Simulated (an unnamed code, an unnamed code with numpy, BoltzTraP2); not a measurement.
# Carriers in WS2 (Tungstenite), part 2 of 2

How do electrons and holes move in WS2 (Tungstenite)? Find the band edges, their curvature and the transport coefficients against doping.

unnamed code; DFT PBEsol+D4, scalar-relativistic, plane waves, PAW.

So far. Step 5 (Band mesh and path): On this path the gap is indirect, 0.80 eV, with the valence top at T and the conduction bottom between Γ and S0. The least direct gap is 2.00 eV. Step 8 (Effective masses): The refined gap is 0.790 eV, 21 meV under the value on the ground-state mesh, which misses an extremum. Spin–orbit coupling is left out, and with these heavy atoms it can move the edges and change the masses.

## 9. Transport from the interpolated bands

Boltzmann transport with one relaxation time: doping only moves the chemical potential, and τ drops out of the Seebeck and Hall coefficients.

This step: DFT PBEsol+D4, scalar-relativistic, plane waves, PAW (unnamed code with numpy post-processing).

Numbers from this step:

```yaml
hole_density_of_states_mass_at_300_k: 0.615 m_e, all valleys
electron_density_of_states_mass_at_300_k: 1.69 m_e, all valleys; rough where light
gap_used: 0.7902 eV
```

Rigid bands, constant relaxation time; rows that the mesh does not resolve are left out; y agrees with x. Transport, by row, the first 40 of 48 rows:

```csv
T (K),"doping (cm^-3, + holes)",mu - E_VBM (eV),S x (uV/K),S z (uV/K),sigma/tau x (1/(Ω m s)),sigma/tau z (1/(Ω m s)),kappa_e/tau x (W/(m K s)),kappa_e/tau z (W/(m K s)),S² sigma/tau x (W/(m K² s)),S² sigma/tau z (W/(m K² s)),"R_H, B along z (cm³/C)",Lorenz number (1e-8 V²/K²),conductivity mass (m_e),minority/majority carriers,mean S with tau ~ 1/DOS (uV/K)
300,-1.00e21,0.9881,-52,-53.8,4.15e19,5.90e19,2.88e14,4.15e14,1.12e11,1.71e11,-0.00608,2.33,0.595,3.00e-19,-24.5
300,-3.00e20,0.8782,-104.1,-105.2,1.38e19,1.92e19,8.76e13,1.23e14,1.49e11,2.13e11,-0.0207,2.13,0.542,7.10e-17,-68.8
300,-1.00e20,0.8214,-175.8,-176.7,4.75e18,6.61e18,2.80e13,3.92e13,1.47e11,2.06e11,-0.0623,1.97,0.525,1.90e-15,-133.7
300,-3.00e19,0.7793,-270,-270.9,1.45e18,2.01e18,8.12e12,1.14e13,1.05e11,1.47e11,-0.208,1.88,0.518,3.30e-14,-223.7
300,-1.00e19,0.7477,-361.8,-362.6,4.84e17,6.71e17,2.68e12,3.74e12,6.33e10,8.82e10,-0.624,1.85,0.516,3.30e-13,-313.9
300,-3.00e18,0.7155,-464.5,-465.4,1.45e17,2.02e17,7.99e11,1.12e12,3.14e10,4.36e10,-2.08,1.84,0.515,3.90e-12,-416
300,-1.00e18,0.6867,-558.9,-559.7,4.84e16,6.72e16,2.66e11,3.72e11,1.51e10,2.10e10,-6.24,1.84,0.515,3.50e-11,-510.2
300,-1.00e17,0.6271,-757.2,-758,4.85e15,6.72e15,2.66e10,3.72e10,2.78e9,3.86e9,-62.4,1.84,0.515,3.50e-9,-708.4
300,1.00e17,0.1239,628.5,630,5.24e15,3.29e15,2.91e10,1.84e10,2.07e9,1.31e9,62.6,1.86,0.614,3.50e-9,580.7
300,1.00e18,0.0637,430.7,432.2,5.23e16,3.29e16,2.92e11,1.84e11,9.71e9,6.15e9,6.25,1.86,0.614,3.40e-11,383.3
300,3.00e18,0.0338,337.4,338.8,1.57e17,9.88e16,8.81e11,5.56e11,1.78e10,1.13e10,2.08,1.87,0.615,3.60e-12,290.9
300,1.00e19,-0.0024,238.1,239.4,5.21e17,3.29e17,2.99e12,1.89e12,2.95e10,1.88e10,0.625,1.91,0.617,2.70e-13,194.5
300,3.00e19,-0.0448,155.1,155.9,1.55e18,9.83e17,9.35e12,5.94e12,3.73e10,2.39e10,0.208,2.01,0.621,1.70e-14,117.5
300,1.00e20,-0.1201,83.1,83.7,5.04e18,3.21e18,3.34e13,2.14e13,3.48e10,2.25e10,0.0625,2.21,0.636,2.80e-16,56
300,3.00e20,-0.2505,42.2,43.4,1.44e19,9.31e18,1.02e14,6.60e13,2.55e10,1.75e10,0.0209,2.36,0.667,6.00e-19,24.9
300,1.00e21,-0.5283,19.7,21.5,4.21e19,2.88e19,3.06e14,2.10e14,1.64e10,1.33e10,0.00632,2.43,0.748,3.90e-24,8.9
600,-1.00e21,0.9731,-101.8,-103.6,3.98e19,5.71e19,5.25e14,7.34e14,4.12e11,6.13e11,-0.00597,2.18,0.619,2.40e-10,-53.2
600,-3.00e20,0.8517,-176.1,-178.2,1.30e19,1.84e19,1.55e14,2.19e14,4.03e11,5.83e11,-0.0205,1.99,0.571,8.20e-9,-125.6
600,-1.00e20,0.7752,-260.6,-262.6,4.46e18,6.27e18,5.06e13,7.18e13,3.03e11,4.32e11,-0.062,1.9,0.557,1.10e-7,-208
600,-3.00e19,0.7057,-360.5,-362.5,1.35e18,1.90e18,1.50e13,2.13e13,1.76e11,2.49e11,-0.207,1.86,0.552,1.40e-6,-306.8
600,-1.00e19,0.6468,-454,-456,4.52e17,6.33e17,5.01e12,7.10e12,9.31e10,1.32e11,-0.621,1.86,0.55,1.30e-5,-399.9
600,-3.00e18,0.5838,-557.1,-559.2,1.36e17,1.90e17,1.54e12,2.15e12,4.21e10,5.95e10,-2.07,1.89,0.549,1.50e-4,-502.2
600,-1.00e18,0.5268,-649.3,-652.6,4.54e16,6.35e16,6.23e11,7.88e11,1.91e10,2.71e10,-6.17,2.2,0.549,0.0013,-588.9
600,-1.00e17,0.4134,-655.5,-753.2,5.66e15,7.48e15,1.04e12,7.49e11,2.43e9,4.24e9,-38.4,25.1,-,0.11,-293.8
600,1.00e17,0.2973,560,411.3,6.21e15,4.36e15,9.62e11,1.19e12,1.95e9,7.38e8,42.9,30.9,-,0.11,620.1
600,1.00e18,0.1835,519.5,518.6,5.09e16,3.24e16,6.70e11,5.15e11,1.37e10,8.73e9,6.23,2.3,0.631,0.0013,472.8
600,3.00e18,0.1257,427.2,428.5,1.52e17,9.69e16,1.72e12,1.14e12,2.78e10,1.78e10,2.09,1.9,0.632,1.40e-4,379.5
600,1.00e19,0.06,325.3,326.8,5.06e17,3.23e17,5.66e12,3.67e12,5.36e10,3.45e10,0.626,1.87,0.633,1.20e-5,278.4
600,3.00e19,-0.0067,235.1,236.7,1.51e18,9.64e17,1.72e13,1.12e13,8.35e10,5.40e10,0.209,1.91,0.637,1.10e-6,190.6
600,1.00e20,-0.1019,145.4,147.2,4.94e18,3.17e18,5.98e13,3.90e13,1.05e11,6.87e10,0.0627,2.02,0.648,5.30e-8,106.7
600,3.00e20,-0.2416,81.6,84,1.42e19,9.23e18,1.87e14,1.23e14,9.43e10,6.51e10,0.0209,2.2,0.675,1.20e-9,51.3
600,1.00e21,-0.5225,40.8,42.8,4.18e19,2.87e19,6.10e14,4.08e14,6.94e10,5.24e10,0.00633,2.42,0.753,1.50e-12,16.3
900,-1.00e21,0.9464,-146.5,-142.8,3.78e19,5.38e19,7.25e14,9.20e14,8.11e11,1.10e12,-0.00583,2.04,0.653,3.30e-7,-83.2
900,-3.00e20,0.8075,-229.8,-228.9,1.22e19,1.72e19,2.18e14,2.86e14,6.42e11,9.03e11,-0.0202,1.93,0.61,6.60e-6,-167.4
900,-1.00e20,0.7075,-317.9,-317.6,4.15e18,5.86e18,7.28e13,9.58e13,4.19e11,5.91e11,-0.061,1.89,0.597,7.20e-5,-255
900,-3.00e19,0.6089,-418,-418.6,1.26e18,1.77e18,2.36e13,2.99e13,2.19e11,3.11e11,-0.203,2,0.592,8.60e-4,-352
900,-1.00e19,0.5227,-500.8,-507.2,4.26e17,5.98e17,1.32e13,1.35e13,1.07e11,1.54e11,-0.59,3.05,0.587,0.0078,-410
900,-3.00e18,0.4342,-503.7,-559.3,1.48e17,2.00e17,1.96e13,1.47e13,3.76e10,6.25e10,-1.42,12.1,-,0.075,-248.3
900,-1.00e18,0.3754,-300,-472.3,8.96e16,1.07e17,2.97e13,2.33e13,8.06e9,2.38e10,-1.05,32.1,-,0.34,107
900,-1.00e17,0.3381,-47.2,-293,8.10e16,8.24e16,3.25e13,2.92e13,1.80e8,7.08e9,0.41,42.8,-,0.89,298.9
```

Mean of the diagonal. Seebeck coefficient against p-type doping:

```csv
p-type doping (cm^-3),300 K (μV/K),600 K (μV/K),900 K (μV/K)
1.0e17,629,510,-68.1
1.0e18,431,519,173
3.0e18,338,428,370
1.0e19,238,326,367
3.0e19,155,236,286
1.0e20,83.3,146,192
3.0e20,42.6,82.4,117
1.0e21,20.3,41.4,65.2
```

The density of states has structure finer than the step of the table below, so its rows give means over 0.1 eV, whole bins alone (the curve runs from -1.5 to 2.28 eV). Peaks (eV: height): 2.00: 4.6, 2.20: 4.79.

Table of density of states by energy, zero at the valence-band maximum; means over each step:

```csv
energy (eV),density of states (states/eV/cell)
-1.4,1.78
-1.3,1.51
-1.2,1.26
-1.1,0.981
-1.0,0.784
-0.9,0.643
-0.8,0.419
-0.7,0.208
-0.6,0.181
-0.5,0.154
-0.4,0.130
-0.3,0.106
-0.2,0.0823
-0.1,0.0543
0.0,0.0125
0.1,0
0.2,0
0.3,0
0.4,0
0.5,0
0.6,0
0.7,0
0.8,0.0750
0.9,0.270
1.0,0.431
1.1,0.654
1.2,0.958
1.3,1.22
1.4,1.50
1.5,1.88
1.6,2.08
1.7,2.18
1.8,2.30
1.9,3.04
2.0,4.30
2.1,4.20
2.2,4.28
```

The hot, lightly doped rows show conduction by both carriers. Its onset is set by the gap, which a semilocal level does not get right.

Settings: bands on 18×18×18 points, 3234 star functions (5 a point), sums on 120×120×120; no shift of the gap.

The thermal density-of-states mass of electrons, 1.7 mₑ, agrees with 1.6 mₑ from the curvature and the valley count.

## 10. The same bands in BoltzTraP2

BoltzTraP2 reads the same dense bands, as an independent check.

This step: DFT PBEsol+D4, scalar-relativistic, plane waves, PAW; rigid bands, constant relaxation time (BoltzTraP2 26.3.1).

Launch:

```
$ btp2 -vv -n 2 interpolate -m 8 -e -0.1 -E 0.1 boltztrap.boltztrap
$ btp2 -vv -n 2 integrate interpolation.bt2 300:1000:300
```

Elapsed: 5.1 s, on 2 threads of AMD EPYC 9R45, shared host; peak memory 0.75 GiB.

Resolved: 1.6 or more steps of the interpolation mesh to the thermal or Fermi wavevector, and some 400 points in the thermal shell; interpolated between the rows of .condtens and .halltens to the stated doping; y agrees with x. Transport, by row:

```csv
T (K),"doping (cm^-3, + holes)",mu - E_VBM (eV),S x (uV/K),S z (uV/K),sigma/tau x (1/(Ω m s)),sigma/tau z (1/(Ω m s)),kappa_e/tau x (W/(m K s)),kappa_e/tau z (W/(m K s)),"R_H xyz, B along z (cm³/C)",resolved by the mesh
300,-1.00e21,0.988,-51.5,-54.4,4.15e19,5.90e19,2.87e14,4.14e14,-0.00607,yes
300,-3.00e20,0.878,-104.1,-104.3,1.38e19,1.92e19,8.72e13,1.24e14,-0.0207,yes
300,-1.00e20,0.8212,-175.9,-175.8,4.75e18,6.65e18,2.80e13,3.90e13,-0.0625,no
300,-3.00e19,0.7792,-269.2,-270.5,1.45e18,2.02e18,8.22e12,1.13e13,-0.208,yes
300,-1.00e19,0.7475,-360.3,-362,4.86e17,6.75e17,2.72e12,3.74e12,-0.622,yes
300,-1.00e18,0.6865,-557.1,-558.9,4.88e16,6.77e16,2.71e11,3.72e11,-6.21,yes
300,1.00e18,0.0626,431.8,430.8,5.35e16,3.35e16,2.91e11,1.92e11,6.11,yes
300,1.00e19,-0.0034,238.6,240.2,5.33e17,3.31e17,2.99e12,1.91e12,0.611,yes
300,3.00e19,-0.0456,154.5,157.1,1.58e18,9.88e17,9.34e12,5.89e12,0.204,yes
300,1.00e20,-0.1202,82,83.6,5.03e18,3.21e18,3.35e13,2.14e13,0.0626,yes
300,3.00e20,-0.2508,42.9,44.3,1.45e19,9.33e18,1.00e14,6.66e13,0.0207,yes
300,1.00e21,-0.5282,23.4,20.9,4.24e19,2.87e19,2.99e14,2.11e14,0.00628,yes
600,-1.00e21,0.973,-101.8,-103.9,3.98e19,5.70e19,5.25e14,7.33e14,-0.00597,yes
600,-3.00e20,0.8516,-176,-178,1.30e19,1.83e19,1.55e14,2.20e14,-0.0205,yes
600,-1.00e20,0.775,-260.4,-262,4.46e18,6.27e18,5.06e13,7.21e13,-0.062,yes
600,-3.00e19,0.7055,-360.2,-361.8,1.35e18,1.90e18,1.51e13,2.14e13,-0.207,yes
600,-1.00e19,0.6466,-453.7,-455.3,4.52e17,6.34e17,5.02e12,7.12e12,-0.621,yes
600,-1.00e18,0.5266,-648.9,-651.9,4.54e16,6.36e16,6.21e11,7.87e11,-6.18,yes
600,1.00e18,0.1828,519.1,519,5.14e16,3.26e16,6.69e11,5.13e11,6.16,yes
600,1.00e19,0.0593,324.8,327.3,5.11e17,3.24e17,5.68e12,3.67e12,0.62,yes
600,3.00e19,-0.0073,234.6,237.1,1.52e18,9.67e17,1.73e13,1.12e13,0.207,yes
600,1.00e20,-0.1021,145.3,147.5,4.95e18,3.18e18,6.01e13,3.90e13,0.0626,yes
600,3.00e20,-0.2418,82,84.2,1.42e19,9.27e18,1.87e14,1.23e14,0.0209,yes
600,1.00e21,-0.5223,40.8,42.7,4.17e19,2.86e19,6.10e14,4.08e14,0.00634,yes
900,-1.00e21,0.9463,-146.5,-142.9,3.78e19,5.37e19,7.25e14,9.19e14,-0.00584,yes
900,-3.00e20,0.8073,-229.7,-228.9,1.22e19,1.72e19,2.18e14,2.86e14,-0.0202,yes
900,-1.00e20,0.7074,-317.7,-317.4,4.15e18,5.86e18,7.28e13,9.60e13,-0.061,yes
900,-3.00e19,0.6087,-417.8,-418.3,1.26e18,1.77e18,2.36e13,3.00e13,-0.203,yes
900,-1.00e19,0.5225,-500.5,-506.8,4.26e17,5.98e17,1.32e13,1.35e13,-0.59,yes
900,-1.00e18,0.3754,-299.4,-471.5,8.99e16,1.07e17,2.96e13,2.32e13,-1.03,yes
900,1.00e18,0.2914,246,33.8,9.73e16,7.92e16,2.75e13,3.02e13,1.87,yes
900,1.00e19,0.1415,369.1,362.2,5.01e17,3.24e17,1.32e13,1.23e13,0.609,yes
900,3.00e19,0.0491,285,286.9,1.48e18,9.50e17,2.65e13,1.84e13,0.208,yes
900,1.00e20,-0.0707,190.6,193.4,4.83e18,3.13e18,8.55e13,5.62e13,0.0627,yes
900,3.00e20,-0.2253,116.5,119.2,1.39e19,9.14e18,2.66e14,1.74e14,0.021,yes
900,1.00e21,-0.5095,65.9,63.6,4.14e19,2.81e19,9.45e14,5.81e14,0.00635,yes
```

Where its mesh resolves the carriers it lies within 3 µV/K of the own sums, in the mean over directions.

## 11. Another input tried, k-mesh 12×12×12

In this try the input is made faulty on purpose, to show what that does.

An input tried on the way.

This step: DFT PBEsol+D4, scalar-relativistic, plane waves, PAW (unnamed code).

The input, input.yaml:

```yaml
crystal:
  lattice:
    - [1.5654994936, 0.903841554, 5.9664065407]
    - [-1.5654994936, 0.903841554, 5.9664065407]
    - [0.0, -1.8076831081, 5.9664065407]
  atoms:
    - { symbol: W, position: [0.9993487175, -0.0006512825, -0.0006512825] }
    - { symbol: S, position: [0.7535998049, 0.7535998049, 0.7535998049] }
    - { symbol: S, position: [0.5783514776, 0.5783514776, 0.5783514776] }
kpoints:
  mp_grid: { grid: [12, 12, 12] }
hamiltonian:
  xc: pbesol
  dispersion: d4
scf:
  occupations: { method: fermi_dirac, width: 0.05, conduction_electrons: -0.2 }
output:
  forces: true
  stress: true
  eigenvalues: true
```

Launch:

```
$ dft run input.yaml --threads 2 --pin off --max-ram 5120MiB --backend cpu --events-out ev --progress --plain --runs-dir out
```

Run time: 0.02 s. Hardware: 2 threads; peak memory 0.041 GiB.

The input was rejected at the start.

The program's message: “Error: invalid value for `scf.occupations.conduction_electrons`: must be finite and ≥ 0.01; got -0.2”

The fault put into the input: a negative number of excited electrons.

## 12. What came out

- gap: 0.790 eV, indirect
- valence-band maximum: T
- conduction-band minimum: k = (0, 0.18, -0.18)
- electron masses (mₑ): 0.393, 0.554, 0.559
- electron valleys: 6
- hole masses (mₑ): 0.521, 0.521, 0.835
- Seebeck coefficient at 300 K, n-type 1e19 cm⁻³ (x, y, z): -362, -362, -363 µV/K
- Seebeck coefficient at 300 K, p-type 1e19 cm⁻³ (x, y, z): 238, 238, 239 µV/K

WS2 (Tungstenite) has an indirect gap of 0.79 eV at this level, from T to k = (0, 0.18, -0.18), with conductivity masses of 0.49 mₑ (from the curvature) for electrons and 0.60 mₑ for holes. At 1e20 cm⁻³ and 300 K the power factor over τ is larger for electrons, by a factor of 5.4; equal relaxation times are assumed, which favours heavy bands. At low doping and high temperature, carriers excited across this gap cut the Seebeck coefficient and raise the Lorenz number. BoltzTraP2 and the finer own interpolation differ by 0 µV/K in the median over 35 shared points, 2 at most. Between 1e17 and 1e18 cm⁻³ the Seebeck coefficient of holes falls by 198 µV/K, the (k/e) ln 10 = 198 µV/K a decade of a non-degenerate gas. The Lorenz number goes from 1.86 there (1.86 for one parabolic band at constant τ) to 2.43 at 1e21 cm⁻³, near the degenerate limit of 2.44, in 1e-8 V²/K². Semilocal functionals usually give gaps that are too small, and light masses that are too light along with them. Spin–orbit coupling is left out, which can shift and split bands of the heavier elements.

[Launcher and loader lines and one remark on files are left out of these logs.]

[Logs are printed without paths, hosts, clocks, repeated set-up lines and the standing remarks that a program may print on its own settings, such as how far it seeks lower states.]

[Hosts, paths, dates, database ids (printed as entryN), source tags and the programs' standing remarks are cut or masked in the printed files.]
